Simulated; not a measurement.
# Angle-resolved view of trilayer T-CdCl2, part 2 of 2

Aim: the bands that angle-resolved photoemission would see on trilayer T-CdCl2, and the vacuum level.

DFT, PBEsol, plane-wave PAW, default files, scalar-relativistic (the session's first sound run).

So far, gap on the k-mesh (eV): step 3 (relaxation) 3.55.

**4. Bands by layer (continued)**

Window up to 8.5 eV. Shell moments, by row:

```csv
element,shell,occupied states an atom,centre of occupied part (eV),rms width of occupied part (eV),centre up to the window's top (eV),rms width up to the window's top (eV)
Cl,3s,1.958,-12.87,1.855,-12.53,3.061
Cl,3p,5.607,-1.609,1.486,-1.245,2.115
Cd,5s,0.6769,-5.497,4.222,1.283,5.626
Cd,5p*,0.196,-2.053,1.549,7.022,2.371
Cd,4d,9.99,-6.034,1.247,-6.032,1.259
```

Shapes are the site's partial DOS without matrix elements, which overweights lines from ligand s bands. Emission peaks, by row:

```csv
line,energy (eV),height (%)
Cl K-beta,-6.233,8.704
Cl K-beta,-0.433,100
"Cl K-beta, E along x",-6.283,9.289
"Cl K-beta, E along x",-1.333,88.93
"Cl K-beta, E along x",-0.483,91.06
"Cl K-beta, E along y",-6.283,9.289
"Cl K-beta, E along y",-1.333,88.93
"Cl K-beta, E along y",-0.483,91.06
"Cl K-beta, E along z",-6.133,7.659
"Cl K-beta, E along z",-0.383,118.3
"Cl L2,3",-13.23,100
```

Table of broadened DOS, unweighted empty DOS by E, zero at the valence-band maximum; read off at these points:

```csv
E (eV),"broadened DOS, unweighted empty DOS (states/eV/cell)"
-0.96,0
-0.66,0
-0.36,0
-0.06,0
0.04,0
0.24,0
0.54,0
0.84,0
1.14,0
1.54,0
1.84,0
2.14,0
2.44,0
2.74,5.3e-5
3.04,0.00277
3.34,0.0380
3.64,0.172
3.94,0.397
4.24,0.969
4.54,2.86
4.84,6.19
5.04,6.95
5.14,6.39
5.44,2.63
5.84,0.303
6.14,0.562
6.44,1.32
6.74,2.83
7.04,3.72
7.34,4.35
7.64,4.80
7.94,4.79
```

The spectra weight each projected shell by its atomic cross section (Dirac–Hartree–Slater) and angular factor, for linear light with the analyser at 0° from the polarisation. Broadening, on top of any smearing of the DOS itself: a Gaussian of 0.45 eV and a Lorentzian of 0.05 eV plus 0.08 times the binding energy (full widths), Fermi edge at 300 K. Each atom is damped by exp[−depth/(λ cos θ)], θ = 45° from the normal, λ from the universal curve. Curves are cut 10 eV under the photon energy, above any shell that the free atom's threshold puts out of reach, or at the lower edge of the window: 11.2 eV at 21.2 eV, 15.7 eV at 150 eV, 15.7 eV at 1486.7 eV, 15.7 eV at 8047.8 eV and 15.7 eV at 9251.7 eV. A star in tables and legends marks shells that hold the states left over by the projection (0.7 % of the filled ones), a stand-in for orbitals that the files don't project on. Dipole terms alone, which is rough above 3 keV; no background, satellites or final-state effects.

Share of each shell in the spectrum's area (%), by photon energy:

```csv
shell,21.2 eV,150 eV,1486.7 eV,8047.8 eV,9251.7 eV
Cl 3s,0.0,25.0,17.4,49.7,53.1
Cl 3p,90.9,70.1,11.2,4.7,4.2
Cd 5s,0.0,0.6,0.9,5.9,6.9
Cd 4d,9.0,4.2,70.4,39.5,35.5
```

Regions along c: top from 19.7 to 25.8 Å, middle from 12.7 to 16.9 Å.

States with weight above 0.08 nearest the zero at K of the zone, within the window kept, -6.2 to 5.4 eV (levels that the program groups as degenerate share a row):

```csv
E (eV),"weight, total","weight, top","weight, middle"
-2.40,2.00,0.20,1.07
-2.38,1.00,0.25,0.22
-2.22,1.00,0.36,0.02
-2.19,2.00,0.42,0.43
-1.85,2.00,0.45,0.31
-1.83,1.00,0.14,0.67
-0.49,2.00,0.35,0.82
-0.40,1.00,0.27,0.01
-0.34,1.00,0.25,0.05
-0.27,2.00,0.34,0.80
```

States with weight above 0.08 nearest the zero at Γ of the zone, within the window kept, -6.2 to 5.4 eV (levels that the program groups as degenerate share a row):

```csv
E (eV),"weight, total","weight, top","weight, middle"
-2.53,1.00,0.22,0.35
-1.20,1.00,0.19,0.34
-0.85,2.00,0.16,1.17
-0.77,2.00,0.49,0.02
-0.72,1.00,0.29,0.04
-0.71,2.00,0.36,0.72
-0.27,1.00,0.14,0.39
-0.21,2.00,0.30,1.10
-0.14,2.00,0.60,0.02
-0.09,2.00,0.32,0.78
```

States with weight above 0.08 nearest the zero at M of the zone, within the window kept, -6.2 to 5.4 eV (levels that the program groups as degenerate share a row):

```csv
E (eV),"weight, total","weight, top","weight, middle"
-1.59,1.00,0.18,0.38
-1.57,1.00,0.17,0.41
-1.37,1.00,0.29,0.02
-1.17,1.00,0.14,0.40
-0.57,1.00,0.18,0.39
-0.31,1.00,0.15,0.49
-0.27,1.00,0.31,0.02
-0.17,1.00,0.29,0.01
-0.06,1.00,0.14,0.44
0.00,1.00,0.15,0.40
```

The largest force component on a free atom is 0.061 eV/Å. The relaxation held a dispersion term that this run leaves out, so the two needn't agree; the term doesn't enter the levels.

**5. With spin–orbit coupling**

This step: DFT, PBEsol, plane-wave PAW, default files, with spin-orbit coupling.

Spin–orbit coupling splits and shifts levels of heavy atoms, so the bands are solved again with spinors.

Input file input.yaml:

```yaml
crystal:
  lattice:
    - [3.8500000002, 0.0, 0.0]
    - [-1.9250000001, 3.3341978048, 0.0]
    - [0.0, 0.0, 29.55]
  atoms:
    - { symbol: Cl, position: [0.6666666667, 0.3333333333, 0.7360822052] }
    - { symbol: Cd, position: [0.0, 0.0, 0.688617976] }
    - { symbol: Cl, position: [0.3333333333, 0.6666666667, 0.6414857316] }
    - { symbol: Cl, position: [0.0, 0.0, 0.5472040723] }
    - { symbol: Cd, position: [0.3333333333, 0.6666666667, 0.5] }
    - { symbol: Cl, position: [0.6666666667, 0.3333333333, 0.4527959277] }
    - { symbol: Cl, position: [0.3333333333, 0.6666666667, 0.3585142684] }
    - { symbol: Cd, position: [0.6666666667, 0.3333333333, 0.311382024] }
    - { symbol: Cl, position: [0.0, 0.0, 0.2639177948] }
kpoints:
  mp_grid: { grid: [12, 12, 1] }
  band_path:
    path:
      - [0.3333333333333, 0.3333333333333, 0.0]
      - [0.0, 0.0, 0.0]
      - [0.5, 0.0, 0.0]
      - [0.3333333333333, 0.3333333333333, 0.0]
    npoints: 20
scf:
  occupations: { method: fermi_dirac, width: 0.02 }
  n_extra_bands: 26
hamiltonian:
  xc: pbesol
  pseudopotentials: { kind: paw_fr }
output:
  forces: true
  write_potential: true
  volumetric_format: []
  fatbands: true
magnetization:
  noncollinear: true
  spin_orbit: true
```

Command:

```bash
$ dft run input.yaml --threads 4 --pin off --max-ram 12288MiB --backend cpu --events-out ev --progress --plain --runs-dir out
```

Run time: 7.9 min. Hardware: 4 threads of Arm Neoverse V1, shared host; peak memory 4 GiB; 31 min of CPU time.

Numbers from this step:

```yaml
free_energy: -30934.7292 eV
fermi_energy: 0.8779 eV
gap_on_the_k_mesh: 3.540 eV
gap_on_the_path: 3.540 eV
least_direct_gap_on_the_path: 3.625 eV
valence_top_on_path: 0 eV
ionisation_potential_upper_face: 7.821 eV
upper_vacuum_level_less_the_lowest_empty_level_kohn_sham_affinity: 4.280 eV
ionisation_potential_lower_face: 7.821 eV
```

The electronic bands at the labelled points (eV, zero at the valence-band maximum; v1 is the highest filled band, c1 the lowest empty one):

```csv
point,v4,v3,v2,v1
K,-0.28,-0.28,-0.28,-0.28
halfway,-0.16,-0.16,-0.01,-0.01
Γ,-0.12,-0.12,-0.09,-0.09
halfway,-0.10,-0.10,-0.07,-0.07
M,-0.08,-0.08,0.00,0.00
halfway,-0.16,-0.16,-0.09,-0.09
K,-0.28,-0.28,-0.28,-0.28
```

The two runs compared:

```csv
quantity,this run,base run,difference
"ionisation potential, upper face (eV)",7.8208,7.8352,-0.0144
upper vacuum level less the lowest empty level (Kohn–Sham affinity) (eV),4.2804,4.2821,-0.00170
gap on the k-mesh (eV),3.5404,3.5531,-0.0128
```

**6. What came out**

```yaml
ionisation_potential: 7.84 eV
electron_affinity_kohn_sham: 4.28 eV
cd_4d_centre_of_the_filled_part_above_minus_10_ev_from_the_plotted_curve_middle: -5.99 eV
```

The valence top of trilayer T-CdCl2 lies 7.84 eV below the vacuum and the lowest empty level 4.28 eV without spin–orbit coupling (7.82 and 4.28 eV with it). The gap on the path is indirect, from a point between K and Γ to Γ. The scalar-relativistic gap is 0.28 eV wider than in the crystal as given, the usual direction, since the bands that disperse along the stacking narrow in few sheets; relaxation of the sheet may add to it. At 21.2 eV the valence spectrum has its highest listed peaks within 10.8 eV at 0.3 eV (Cl 3p) and 1.4 eV (Cl 3p). At 1486.7 eV the valence spectrum has its highest listed peak within 13 eV at 6.2 eV (Cd 4d). The shell named is the one with most of the intensity, cross sections included, not always the one with most states there. In the main run, from 1486.7 eV towards hard X-rays the Cl 3s share grows by 36 points, as its cross section falls more slowly with photon energy than those of the shells it gains on. With spin-orbit coupling on, the ionisation potential stays within 0.02 eV. The in-plane lattice is the parent's, not this functional's own, and band edges are sensitive to such strain. Semilocal functionals put filled localised shells such as Cd 4d too near the top of the filled states. The affinity uses the Kohn–Sham gap, which is too small, so the true affinity is lower and the true ionisation potential usually higher.

[Logs are printed without paths, hosts, clocks, repeated set-up lines and the standing remarks that a program may print on its own settings, such as how far it seeks lower states.]

[Hosts, paths, dates, database ids (printed as entryN), source tags and the programs' standing remarks are cut or masked in the printed files.]

[Maps of the electrostatic potential energy from the program leave out the sawtooth potential of an applied field or a dipole correction, so their vacuum need not be flat; work functions include it.]
